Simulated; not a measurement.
## CaGaSiH: doping and the phonons

Aim: how do added electrons or holes change the phonons of CaGaSiH?

Method: DFT PBEsol, scalar-relativistic, plane waves, PAW.

### 1. The starting structure

It takes space group P3m1 (No. 156, trigonal). The conventional cell has a = 4.091 Å, b = 4.091 Å, c = 4.763 Å, α = 90.00°, β = 90.00°, γ = 120.00°. Nearest to Ca lie 3 H at 2.39 Å and 3 Si at 3.14 Å and 3 Ga at 3.17 Å. Nearest to Ga lie 1 H at 1.75 Å and 3 Si at 2.43 Å. Nearest to Si lie 3 Ga at 2.43 Å and 3 Ca at 3.14 Å. Nearest to H lie 1 Ga at 1.75 Å and 3 Ca at 2.39 Å. Farther neighbours are not listed.

### 2. Run at the given cell

The cell keeps its given size, so that the results do not carry the functional's error in volume. The ions relax in it.

Contents of input.yaml:

```yaml
crystal:
  lattice:
    - [4.0911, 0.0, 0.0]
    - [-2.04555, 3.542997, 0.0]
    - [0.0, 0.0, 4.7628]
  atoms:
    - { symbol: Ca, position: [0.333333, 0.666667, 0.0] }
    - { symbol: Ga, position: [0.0, 0.0, 0.5568] }
    - { symbol: Si, position: [0.666667, 0.333333, 0.4337] }
    - { symbol: H, position: [0.0, 0.0, 0.925] }
kpoints:
  mp_grid: { grid: [12, 12, 8] }
hamiltonian:
  xc: pbesol
scf:
  occupations: { method: gaussian, width: 0.01 }
output:
  forces: true
  stress: true
  eigenvalues: true
  populations: true
relax:
  adjacent_minimum: "off"
  f_tol: 0.001
  max_steps: 60
```

On the command line:

```sh
> dft run input.yaml --threads 4 --pin off --max-ram 8192MiB --backend cpu --events-out ev --progress --plain --runs-dir out
```

Numbers of over 12 decimals in the logs are rounded to 6 here.

What it wrote:

```text
Warning: the atoms were moved onto the symmetric positions of the space group found under crystal.symmetry.tolerance 1.0e-5 (fractional; no operation is sought that the atoms, as they stand in a round, miss by more than twice it, and no atom is moved by as much as it), and the run uses the moved positions. Before a round's move an operation carried an atom to 4.09e-6 Å from where it should land, the largest such dist [...]
Warning: output.stress: scf.convergence.dr2_threshold = 1e-9 eV (the default of a walk held to its f_tol) is looser than the 4e-10 eV advised for a printed stress (1e-10 eV for each atom of the cell: 4). What an SCF threshold leaves in a stress goes as its square root, and in the free energy as the threshold itself, and one threshold admits the most on a small cell: [figures from the program's tests cut] Every solve  [...]
Engine: dft, aarch64-unknown-linux-gnu
Pseudopotentials: kind: paw
Pseudopotential: Ca, paw, valence charge 10, recommended cutoff 420 eV (normal), Ca.paw
Pseudopotential: Ga, paw, valence charge 13, recommended cutoff 420 eV (normal), Ga.paw
Pseudopotential: Si, paw, valence charge 4, recommended cutoff 420 eV (normal), Si.paw
Pseudopotential: H, paw, valence charge 1, recommended cutoff 420 eV (normal), H.paw
Functional definition: PBEsol
  exchange = pbesol_x
  correlation = pbesol_c
Crystal: 4 atoms, lattice volume = 69.036 Å³
Basis set: ecut = 420 eV, 1347 PW (Γ), exchange–correlation on 60×60×64 points (8 copies of the dense FFT grid, shifted against one another)
Bands: 18, of which v1, the nominal top of the filled ones, is band 14 counted from 1 (13 counted from 0)
Symmetry: 6 space group operations
Space group: P3m1 (ITA 156), of the structure as read, at distance tolerance 4.1e-5 Å
k-points: 131 of 1152 (time reversal used)
Non-local potential: Ca, projectors of the file, l = 0: 3, l = 1: 2, l = 2: 2
Non-local potential: Ga, projectors of the file, l = 0: 2, l = 1: 2, l = 2: 3, l = 3: 1
Non-local potential: Si, projectors of the file, l = 0: 2, l = 1: 2, l = 2: 2
Non-local potential: H, projectors of the file, l = 0: 2, l = 1: 1
PAW form: soft (Blöchl's): semilocal exchange-correlation on the pseudo side does not see the compensation charge
PAW frozen core: Ca, regenerated for the run's functional, and the local potential with it (the file was generated under x = pbe(κ = 0.804, μ = 0.219515), c = pbe(β = 0.066725))
PAW frozen core: Ga, regenerated for the run's functional, and the local potential with it (the file was generated under x = pbe(κ = 0.804, μ = 0.219515), c = pbe(β = 0.066725))
PAW frozen core: Si, regenerated for the run's functional, and the local potential with it (the file was generated under x = pbe(κ = 0.804, μ = 0.219515), c = pbe(β = 0.066725))
PAW one-centre angular grid: Ca, 110 points (default); XC on 64 Gauss nodes
PAW one-centre angular grid: Ga, 590 points (default); XC on 64 Gauss nodes
PAW one-centre angular grid: Si, 110 points (default); XC on 64 Gauss nodes
PAW one-centre angular grid: H, 110 points (default); XC on 64 Gauss nodes
Initial density: superposition of atomic densities (neutral atoms: chi_scale 0, normalization atom), corrected by the library's trained network
Initial wavefunctions: pseudopotential atomic-orbital guess
Functional: x = pbesol(κ = 0.804, μ = 0.123457), c = pbesol(β = 0.046)
SCF iter   1: F=—  HF=-6175.743298 eV  |F-HF|=—  |Δ(HF+E_count)|=         —  Δρ=5.72e-3  dr2=2.36e-2  ethr=1.77e-3  ⟨swp⟩=7.6  Hψ=14160  notcnv=0
preconditioner: auto → Resta (q_TF=auto, 2.347 Å⁻¹)  ε∞=3.3  [insulator: Δε(μ)=0.083 eV  Ē_g=15.102 eV  σ=0.010 eV  W_gap=1.00  n_scr=20 (ndim 8)  ℏωp=22.8 eV  f_vac=0.000  D(μ)=0.00/eV (n_scr^D=0)  ε∞_Penn≈3.3]
SCF iter   2: F=—  HF=-6175.737946 eV  |F-HF|=—  |Δ(HF+E_count)|=   5.35e-3  Δρ=2.86e-3  dr2=6.54e-3  ethr=8.43e-5  ⟨swp⟩=2.2  Hψ=4084  notcnv=0
SCF iter   3: F=—  HF=-6175.736362 eV  |F-HF|=—  |Δ(HF+E_count)|=   1.58e-3  Δρ=5.05e-4  dr2=2.07e-4  ethr=2.33e-5  ⟨swp⟩=2.0  Hψ=3542  notcnv=0
SCF iter   4: F=—  HF=-6175.736325 eV  |F-HF|=—  |Δ(HF+E_count)|=   3.72e-5  Δρ=2.31e-4  dr2=3.62e-5  ethr=7.39e-7  ⟨swp⟩=2.1  Hψ=4399  notcnv=0
SCF iter   5: F=—  HF=-6175.736319 eV  |F-HF|=—  |Δ(HF+E_count)|=   5.51e-6  Δρ=9.83e-5  dr2=7.63e-6  ethr=1.29e-7  ⟨swp⟩=2.0  Hψ=3668  notcnv=0
SCF iter   6: F=—  HF=-6175.736316 eV  |F-HF|=—  |Δ(HF+E_count)|=   3.03e-6  Δρ=2.39e-5  dr2=5.91e-7  ethr=2.73e-8  ⟨swp⟩=2.0  Hψ=3604  notcnv=0
SCF iter   7: F=-6175.736316 eV  HF=-6175.736316 eV  |F-HF|=1.59e-9  |Δ(HF+E_count)|=   6.14e-8  Δρ=5.98e-6  dr2=2.76e-8  ethr=3.57e-10  ⟨swp⟩=4.5  Hψ=9547  notcnv=0
SCF 1 converged in 7 iterations: F = -6175.736316 eV  dr2 = 2.76e-8
  greatest PAW one-centre occupation: 0.995 electrons in one spin orbital (limit 2), on the Ca atom at site 0 (counted from 0), in its partial waves of l = 0
relax step   1: F+E_penalty+E_count = -6175.73631617 eV  Δ(F+E_penalty+E_count) = +0.000e0 eV  max|allowed force component| = 3.001e-2 eV/Å  Δτ_max = 0.0000 Å  (7 SCF iters, dr2 threshold 1.00e-7 eV, accepted)
Initial density: handed on by an earlier stage of this run
Initial wavefunctions: those handed on with the density
iter 1 solved again at ethr=1.26e-5 eV; its pass at ethr=3.10e-3 eV (dr2=3.52e-3 eV) is discarded
SCF iter   1: F=—  HF=-6175.736971 eV  |F-HF|=—  |Δ(HF+E_count)|=         —  Δρ=1.40e-3  dr2=3.88e-3  ethr=1.26e-5  ⟨swp⟩=2.0  Hψ=10140  notcnv=0
preconditioner: auto → Resta (q_TF=auto, 2.347 Å⁻¹)  ε∞=3.3  [insulator: Δε(μ)=0.221 eV  Ē_g=15.130 eV  σ=0.010 eV  W_gap=1.00  n_scr=20 (ndim 8)  ℏωp=22.8 eV  f_vac=0.000  D(μ)=0.00/eV (n_scr^D=0)  ε∞_Penn≈3.3]
SCF iter   2: F=—  HF=-6175.735962 eV  |F-HF|=—  |Δ(HF+E_count)|=   1.01e-3  Δρ=6.67e-4  dr2=6.04e-4  ethr=1.26e-5  ⟨swp⟩=2.1  Hψ=3263  notcnv=0
SCF iter   3: F=—  HF=-6175.735790 eV  |F-HF|=—  |Δ(HF+E_count)|=   1.72e-4  Δρ=1.61e-4  dr2=1.78e-5  ethr=2.16e-6  ⟨swp⟩=2.1  Hψ=3734  notcnv=0
SCF iter   4: F=—  HF=-6175.735801 eV  |F-HF|=—  |Δ(HF+E_count)|=   1.04e-5  Δρ=7.08e-5  dr2=2.58e-6  ethr=6.34e-8  ⟨swp⟩=2.3  Hψ=3948  notcnv=0
SCF iter   5: F=—  HF=-6175.735799 eV  |F-HF|=—  |Δ(HF+E_count)|=   2.22e-6  Δρ=1.91e-5  dr2=1.78e-7  ethr=9.21e-9  ⟨swp⟩=2.0  Hψ=3646  notcnv=0
SCF iter   6: F=-6175.735799 eV  HF=-6175.735799 eV  |F-HF|=7.59e-9  |Δ(HF+E_count)|=   1.16e-8  Δρ=5.41e-6  dr2=1.21e-8  ethr=2.01e-10  ⟨swp⟩=5.0  Hψ=10433  notcnv=0
SCF 2 converged in 6 iterations: F = -6175.735799 eV  dr2 = 1.21e-8
relax step   2: F+E_penalty+E_count = -6175.73579864 eV  Δ(F+E_penalty+E_count) = +5.175e-4 eV  max|allowed force component| = 6.196e-2 eV/Å  Δτ_max = 0.0255 Å  (6 SCF iters, dr2 threshold 5.63e-8 eV, rejected (line search))
SCF iter   1: F=—  HF=-6175.737021 eV  |F-HF|=—  |Δ(HF+E_count)|=         —  Δρ=8.96e-4  dr2=1.56e-3  ethr=5.75e-5  ⟨swp⟩=4.2  Hψ=6540  notcnv=0
preconditioner: auto → Resta (q_TF=auto, 2.347 Å⁻¹)  ε∞=3.3  [insulator: Δε(μ)=0.168 eV  Ē_g=15.117 eV  σ=0.010 eV  W_gap=1.00  n_scr=20 (ndim 8)  ℏωp=22.8 eV  f_vac=0.000  D(μ)=0.00/eV (n_scr^D=0)  ε∞_Penn≈3.3]
SCF iter   2: F=—  HF=-6175.736631 eV  |F-HF|=—  |Δ(HF+E_count)|=   3.89e-4  Δρ=4.31e-4  dr2=2.55e-4  ethr=5.56e-6  ⟨swp⟩=2.0  Hψ=3947  notcnv=0
SCF iter   3: F=—  HF=-6175.736558 eV  |F-HF|=—  |Δ(HF+E_count)|=   7.32e-5  Δρ=1.02e-4  dr2=6.81e-6  ethr=9.11e-7  ⟨swp⟩=2.1  Hψ=2951  notcnv=0
SCF iter   4: F=—  HF=-6175.736563 eV  |F-HF|=—  |Δ(HF+E_count)|=   4.95e-6  Δρ=4.74e-5  dr2=1.26e-6  ethr=2.43e-8  ⟨swp⟩=2.1  Hψ=3784  notcnv=0
SCF iter   5: F=—  HF=-6175.736562 eV  |F-HF|=—  |Δ(HF+E_count)|=   9.87e-7  Δρ=1.26e-5  dr2=7.95e-8  ethr=4.50e-9  ⟨swp⟩=2.0  Hψ=3633  notcnv=0
SCF iter   6: F=-6175.736562 eV  HF=-6175.736562 eV  |F-HF|=2.49e-9  |Δ(HF+E_count)|=   1.05e-8  Δρ=3.17e-6  dr2=4.05e-9  ethr=2.01e-10  ⟨swp⟩=4.5  Hψ=8816  notcnv=0
SCF 3 converged in 6 iterations: F = -6175.736562 eV  dr2 = 4.05e-9
relax step   3: F+E_penalty+E_count = -6175.73656229 eV  Δ(F+E_penalty+E_count) = -2.461e-4 eV  max|allowed force component| = 1.063e-2 eV/Å  Δτ_max = 0.0095 Å  (6 SCF iters, dr2 threshold 5.63e-8 eV, accepted)
[...]
relax step   4: F+E_penalty+E_count = -6175.73657846 eV  Δ(F+E_penalty+E_count) = -1.617e-5 eV  max|allowed force component| = 4.717e-3 eV/Å  Δτ_max = 0.0026 Å  (5 SCF iters, dr2 threshold 7.07e-9 eV, accepted)
[...]
relax step   5: F+E_penalty+E_count = -6175.73658166 eV  Δ(F+E_penalty+E_count) = -3.206e-6 eV  max|allowed force component| = 7.020e-4 eV/Å  Δτ_max = 0.0006 Å  (4 SCF iters, dr2 threshold 2.79e-9 eV, accepted)
iter 1 solved again at ethr=4.99e-12 eV; its pass at ethr=3.10e-3 eV (dr2=1.40e-9 eV) is discarded
SCF iter   1: F=—  HF=-6175.736577 eV  |F-HF|=—  |Δ(HF+E_count)|=         —  Δρ=1.59e-6  dr2=1.48e-9  ethr=4.99e-12  ⟨swp⟩=2.0  Hψ=8491  notcnv=0
preconditioner: auto → Resta (q_TF=auto, 2.347 Å⁻¹)  ε∞=3.3  [insulator: Δε(μ)=0.167 eV  Ē_g=15.123 eV  σ=0.010 eV  W_gap=1.00  n_scr=20 (ndim 8)  ℏωp=22.8 eV  f_vac=0.000  D(μ)=0.00/eV (n_scr^D=0)  ε∞_Penn≈3.3]
SCF iter   2: F=-6175.736582 eV  HF=-6175.736582 eV  |F-HF|=3.62e-10  |Δ(HF+E_count)|=   4.68e-6  Δρ=7.10e-7  dr2=3.37e-10  ethr=3.57e-12  ⟨swp⟩=3.0  Hψ=9871  notcnv=0
SCF 6 converged in 2 iterations: F = -6175.736582 eV  dr2 = 3.37e-10
relax step   6: F+E_penalty+E_count = -6175.73658167 eV  Δ(F+E_penalty+E_count) = -1.803e-9 eV  max|allowed force component| = 7.065e-4 eV/Å  Δτ_max = 0.0000 Å  (2 SCF iters, accepted)
SCF converged after 2 iterations
Free energy (F): -6175.736582 eV
Harris-Foulkes:  -6175.736582 eV  (|F-HF|=3.62e-10)
Internal energy: -6175.736582 eV  (E = F + TS)
E sigma→0 (E₀):  -6175.736582 eV
Fermi energy:    8.046334 eV
--- Per-component energies (eV) ---
  E_band       = -190.186603
  E_kinetic    = 446.907018
  E_local      = -2901.711058  (includes V_loc(G=0)·N_el)
  E_nonlocal   = 516.127198
  E_hartree    = 1256.162212
  E_xc         = -268.462819
  E_vxc        = -287.571700  (∫ρ·V_xc dr)
  E_paw        = -3283.935723  (= ΣΔE_a)
  E_vpaw       = -476.261903  (= ΣTr[D̂ρ^β])
  E_aug_tail   = -0.001291  (compensation charges beyond the density's cutoff)
  E_ewald      = -1941.835451
  E_core_change = 1.013333  (= ΣΔE_core)
  E_smearing   = -0.000000  (= −TS)
  E_closure    = -0.000000  (closes the sum)
  Σ components = -6175.736582   (vs F -6175.736582, Δ=0.00e0)
--- Forces (eV/Å), atoms counted from 1 ---
  atom   1  Ca     0.00000000    -0.00000000     0.00029474
  atom   2  Ga    -0.00000000    -0.00000000    -0.00070433
  atom   3  Si     0.00000000     0.00000000     0.00010647
  atom   4  H     -0.00000000     0.00000000     0.00031189
  max |Σ_I F_I| component: 8.76e-6 eV/Å
--- Stress (GPa, compression-positive) ---
       -2.334588       0.000000       0.000000
        0.000000      -2.334588      -0.000000
        0.000000      -0.000000      -2.247616
  P = ⅓ Tr σ = -2.3056 GPa (-23.056 kbar)
--- Band table (eV; the first three rows and the last of 131) ---
  k-point 0: bands = [... 10 lower, 3.2207, 5.6438, 7.0866, 7.0866, 8.9310, 10.7814, 10.7814, 11.3598]
  k-point 1: bands = [... 10 lower, 2.7826, 6.0899, 7.1483, 7.1483, 9.0327, 10.3273, 10.3273, 11.3181]
  k-point 2: bands = [... 10 lower, 1.9979, 6.8973, 7.3169, 7.3169, 9.2755, 9.8128, 9.8128, 10.8511]
  k-point 130: bands = [... 10 lower, 0.5122, 3.1378, 4.1308, 5.9638, 9.4265, 11.4683, 11.5392, 11.7723]
--- Relaxed structure (6 steps of the walk, 5 accepted, 0 SCFs on fresh bases) ---
  F+E_penalty+E_count = -6175.73658167 eV   max|allowed force component| = 7.065e-4 eV/Å
  atoms:
    - { symbol: Ca, position: [0.333333, 0.666667, -0.00187992] }
    - { symbol: Ga, position: [0, 0, 0.556423] }
    - { symbol: Si, position: [0.666667, 0.333333, 0.435067] }
    - { symbol: H, position: [0, 0, 0.925890] }
--- Löwdin populations: 4 sites ---
  site symbol       q [e]
     0     Ca      8.2655
     1     Ga     13.5339
     2     Si      4.6175
     3      H      1.2781
  spilling = 0.010896 (of n_electrons = 28.000000)
```

Run time: 20 s. Hardware: 4 threads of Arm Neoverse V2, shared host; peak memory 0.54 GiB; 79 s of CPU time.

Relaxation path:

| step | energy less that of the first step (eV) | largest force component (eV/Å) |
| --- | --- | --- |
| 1 | 0.0000 | 0.0300 |
| 2 | 0.0005 | 0.0620 |
| 3 | -0.0002 | 0.0106 |
| 4 | -0.0003 | 0.0047 |
| 5 | -0.0003 | 0.0007 |
| 6 | -0.0003 | 0.0007 |

Relaxation step 2 was tried and not accepted.

The run keeps the 6 symmetry operations that it works with, so distortions that break them were not tested.

Final coordinates:

```cif
data_structure
_symmetry_space_group_name_H-M 'P 1'
_symmetry_Int_Tables_number 1
_cell_length_a 4.0911
_cell_length_b 4.0911
_cell_length_c 4.7628
_cell_angle_alpha 90.000
_cell_angle_beta 90.000
_cell_angle_gamma 120.000
_cell_volume 69.04
loop_
_atom_site_label
_atom_site_type_symbol
_atom_site_fract_x
_atom_site_fract_y
_atom_site_fract_z
_atom_site_occupancy
Ca1 Ca 0.33333 0.66667 0.99812 1
Ga2 Ga 0.00000 0.00000 0.55642 1
Si3 Si 0.66667 0.33333 0.43507 1
H4 H 0.00000 0.00000 0.92589 1
```

This step gave:

```
free energy                         : -6175.7366 eV
pressure                            : -2.306 GPa
energy per atom                     : -1543.9341 eV
volume per atom                     : 17.26 Å³
VBM k                               : 0, 0, -0.5
CBM k                               : 0, -0.5, 0
gap on the ground-state mesh        : 0.1673 eV
direct gap on the ground-state mesh : 1.292 eV
```

First to last step the energy falls by 0.000 eV; the largest move, 0.009 Å, is that of Ca1.

### 3. Ground state, charge -0.4 e/cell

A self-consistent run at this geometry gives its density, potential and energy.

Contents of input.yaml:

```yaml
crystal:
  lattice:
    - [4.0911002717, 0.0, 0.0]
    - [-2.0455501358, 3.5429967647, 0.0]
    - [0.0, 0.0, 4.7628]
  atoms:
    - { symbol: Ca, position: [0.3333333333, 0.6666666667, -0.0018799192] }
    - { symbol: Ga, position: [0.0, 0.0, 0.5564226651] }
    - { symbol: Si, position: [0.6666666667, 0.3333333333, 0.4350671617] }
    - { symbol: H, position: [0.0, 0.0, 0.9258900925] }
total_charge: -0.4
kpoints:
  mp_grid: { grid: [9, 9, 8] }
hamiltonian:
  xc: pbesol
scf:
  occupations: { method: fermi_dirac, width: 0.1 }
  n_extra_bands: 10
output:
  forces: true
  stress: true
  eigenvalues: true
  populations: true
```

What it wrote:

```text
[...]
Crystal: 4 atoms, lattice volume = 69.036 Å³
Basis set: ecut = 420 eV, 1347 PW (Γ), exchange–correlation on 60×60×64 points (8 copies of the dense FFT grid, shifted against one another)
Bands: 25, of which v1, the nominal top of the filled ones, is band 14 counted from 1 (13 counted from 0)
Symmetry: 6 space group operations
[...]
k-points: 81 of 648 (time reversal used)
[...]
SCF iter   1: F=—  HF=-6172.803456 eV  |F-HF|=—  |Δ(HF+E_count)|=         —  Δρ=4.70e-2  dr2=1.11e0  ethr=1.77e-3  ⟨swp⟩=8.4  Hψ=12346  notcnv=0  defer=26
[...]
SCF iter   9: F=-6172.333245 eV  HF=-6172.333245 eV  |F-HF|=3.44e-9  |Δ(HF+E_count)|=   1.30e-8  Δρ=2.19e-6  dr2=6.29e-9  ethr=3.52e-10  ⟨swp⟩=9.3  Hψ=7864  notcnv=0
SCF 1 converged in 9 iterations: F = -6172.333245 eV  dr2 = 6.29e-9
[...]
SCF converged after 9 iterations
Free energy (F): -6172.333245 eV
[...]
Internal energy: -6172.299270 eV  (E = F + TS)
E sigma→0 (E₀):  -6172.316258 eV
Entropy (-TS):   -0.033975 eV (-8.494 meV/atom)
Fermi energy:    8.757138 eV
[...]
--- Forces (eV/Å), atoms counted from 1 ---
  atom   1  Ca    -0.00000000     0.00000000     0.10268022
  atom   2  Ga    -0.00000000     0.00000000    -0.30779264
  atom   3  Si     0.00000000    -0.00000000     0.00718631
  atom   4  H      0.00000000    -0.00000000     0.19791102
  max |Σ_I F_I| component: 1.51e-5 eV/Å
--- Stress (GPa, compression-positive) ---
       -5.955139       0.000000       0.000000
       -0.000000      -5.955139       0.000000
        0.000000       0.000000      -6.322719
  P = ⅓ Tr σ = -6.0777 GPa (-60.777 kbar)
--- Band table (eV; the first three rows and the last of 81) ---
  k-point 0: bands = [... 10 lower, 3.1047, 5.5304, 7.0113, 7.0113, 8.8389, 10.7098, 10.7098, 11.3209, ... 7 higher]
  k-point 1: bands = [... 10 lower, 2.6641, 5.9784, 7.0740, 7.0740, 8.9438, 10.2630, 10.2630, 11.2520, ... 7 higher]
  k-point 2: bands = [... 10 lower, 1.8741, 6.7879, 7.2457, 7.2457, 9.1963, 9.7481, 9.7481, 10.7736, ... 7 higher]
  k-point 80: bands = [... 10 lower, 0.4383, 3.0344, 4.0588, 5.8244, 9.3010, 11.4260, 11.5041, 11.7318, ... 7 higher]
--- Löwdin populations: 4 sites ---
  site symbol       q [e]
     0     Ca      8.2843
     1     Ga     13.6848
     2     Si      4.6924
     3      H      1.2999
  spilling = 0.015442 (of n_electrons = 28.400000)
```

Elapsed: 4.3 s, on 4 threads; peak memory 0.48 GiB; 16 s of CPU time.

The column dr2 measures how far the density is from self-consistency, as an energy; F and HF (Harris–Foulkes) agree once it is small.

Numbers from this step:

```
free energy             : -6172.3332 eV
energy at zero smearing : -6172.3163 eV
smearing term TS        : 0.03397 eV
energy per atom         : -1543.0791 eV
```

Force by atom:

| atom | x (eV/Å) | y (eV/Å) | z (eV/Å) | size |
| --- | --- | --- | --- | --- |
| Ca1 | 0.000 | 0.000 | 0.103 | 0.103 |
| Ga2 | 0.000 | 0.000 | -0.308 | 0.308 |
| Si3 | 0.000 | 0.000 | 0.007 | 0.007 |
| H4 | 0.000 | 0.000 | 0.198 | 0.198 |

Forces of up to 0.31 eV/Å remain, so this geometry is not at rest at this level.

### 4. Phonons, charge -0.4 e/cell

Phonons follow from the second derivative of the energy, found here by linear response.

Edit input.yaml of step 3 so:

```diff
@@ -19,5 +19,4 @@
 output:
-  forces: true
-  stress: true
   eigenvalues: true
-  populations: true
+phonons:
+  method: dfpt
```

What it wrote:

```text
[...]
Crystal: 4 atoms, lattice volume = 69.036 Å³
Basis set: ecut = 420 eV, 1347 PW (Γ), exchange–correlation on 60×60×64 points (8 copies of the dense FFT grid, shifted against one another)
Bands: 25, of which v1, the nominal top of the filled ones, is band 14 counted from 1 (13 counted from 0)
Symmetry: 6 space group operations
k-points: 185 of 648 (irreducible under 2 space group operations, time reversal used)
[...]
SCF iter   1: F=—  HF=-6172.803369 eV  |F-HF|=—  |Δ(HF+E_count)|=         —  Δρ=4.70e-2  dr2=1.11e0  ethr=1.77e-3  ⟨swp⟩=8.4  Hψ=28124  notcnv=0  defer=63
[...]
SCF iter  13: F=-6172.333245 eV  HF=-6172.333245 eV  |F-HF|=0.00e0  |Δ(HF+E_count)|=  7.28e-12  Δρ=3.60e-8  dr2=1.34e-12  ethr=1.00e-12  ⟨swp⟩=10.3  Hψ=21426  notcnv=0
SCF 1 converged in 13 iterations: F = -6172.333245 eV  dr2 = 1.34e-12
[...]
DFPT response loops at Γ: preconditioner auto → Kerker (q_TF=auto, 2.353 Å⁻¹) (partly filled bands, converged f_vac=0.000); β = 1.00, the filter's whole step (`scf.mixing.beta` (0.50) is not read by the response loops under this deck's `scf.mixing.preconditioner`; to damp them name `kerker` or `kerker_dos`, under which they read `scf.mixing.beta`, and type it under 1.00, their step now; both keys bind the ground state too); Broyden in place of MSR1
SCF converged after 13 iterations
Free energy (F): -6172.333245 eV
[...]
Internal energy: -6172.299270 eV  (E = F + TS)
E sigma→0 (E₀):  -6172.316258 eV
Entropy (-TS):   -0.033975 eV (-8.494 meV/atom)
Fermi energy:    8.757143 eV
[...]
--- Band table (eV; the first three rows and the last of 185) ---
  k-point 0: bands = [... 10 lower, 3.1047, 5.5304, 7.0113, 7.0113, 8.8389, 10.7098, 10.7098, 11.3209, ... 7 higher]
  k-point 1: bands = [... 10 lower, 2.6641, 5.9784, 7.0740, 7.0740, 8.9438, 10.2630, 10.2630, 11.2519, ... 7 higher]
  k-point 2: bands = [... 10 lower, 1.8741, 6.7879, 7.2457, 7.2457, 9.1963, 9.7481, 9.7481, 10.7736, ... 7 higher]
  k-point 184: bands = [... 10 lower, 1.5693, 3.1217, 4.8090, 5.9748, 10.0824, 10.5835, 11.1199, 11.7604, ... 7 higher]
--- Phonons (Γ-DFPT): 8 representative perturbations + reference, on 185 of 648 k-points (Σ response iterations 31) ---
  k mesh reduced under 2 symmetry operations, with k and −k counted as one. Each operation leaves every solved perturbation unchanged. A smaller set is not used because it would not reduce the number of displacements times k-points to solve
  ASR residual: 3.939e-4 → 0.000e0 eV/Å²; symmetrization residual: 2.099e-5 eV/Å²
  ASR residual per site (eV/Å²): 3.94e-4 2.15e-5 3.28e-5 3.06e-5
  Γ frequencies (cm⁻¹): 0.00 0.00 0.00 135.97 135.97 144.41 194.71 329.80 329.80 726.01 726.01 1069.89
  non-analytic LO–TO correction: not included (Born effective charges unavailable; polar crystals: no LO–TO splitting at Γ)
```

The job ended after 59 s (4 threads; peak memory 1.1 GiB; 3.8 min of CPU time).

Numbers from this step:

```yaml
point_group: 3m
```

(Part 1 of 2 ends here.)

[Launcher and loader lines and one remark on files are left out of these logs.]

[Logs are printed without paths, hosts, clocks, repeated set-up lines and the standing remarks that a program may print on its own settings, such as how far it seeks lower states.]

[Hosts, paths, dates, database ids (printed as entryN), source tags and the programs' standing remarks are cut or masked in the printed files.]
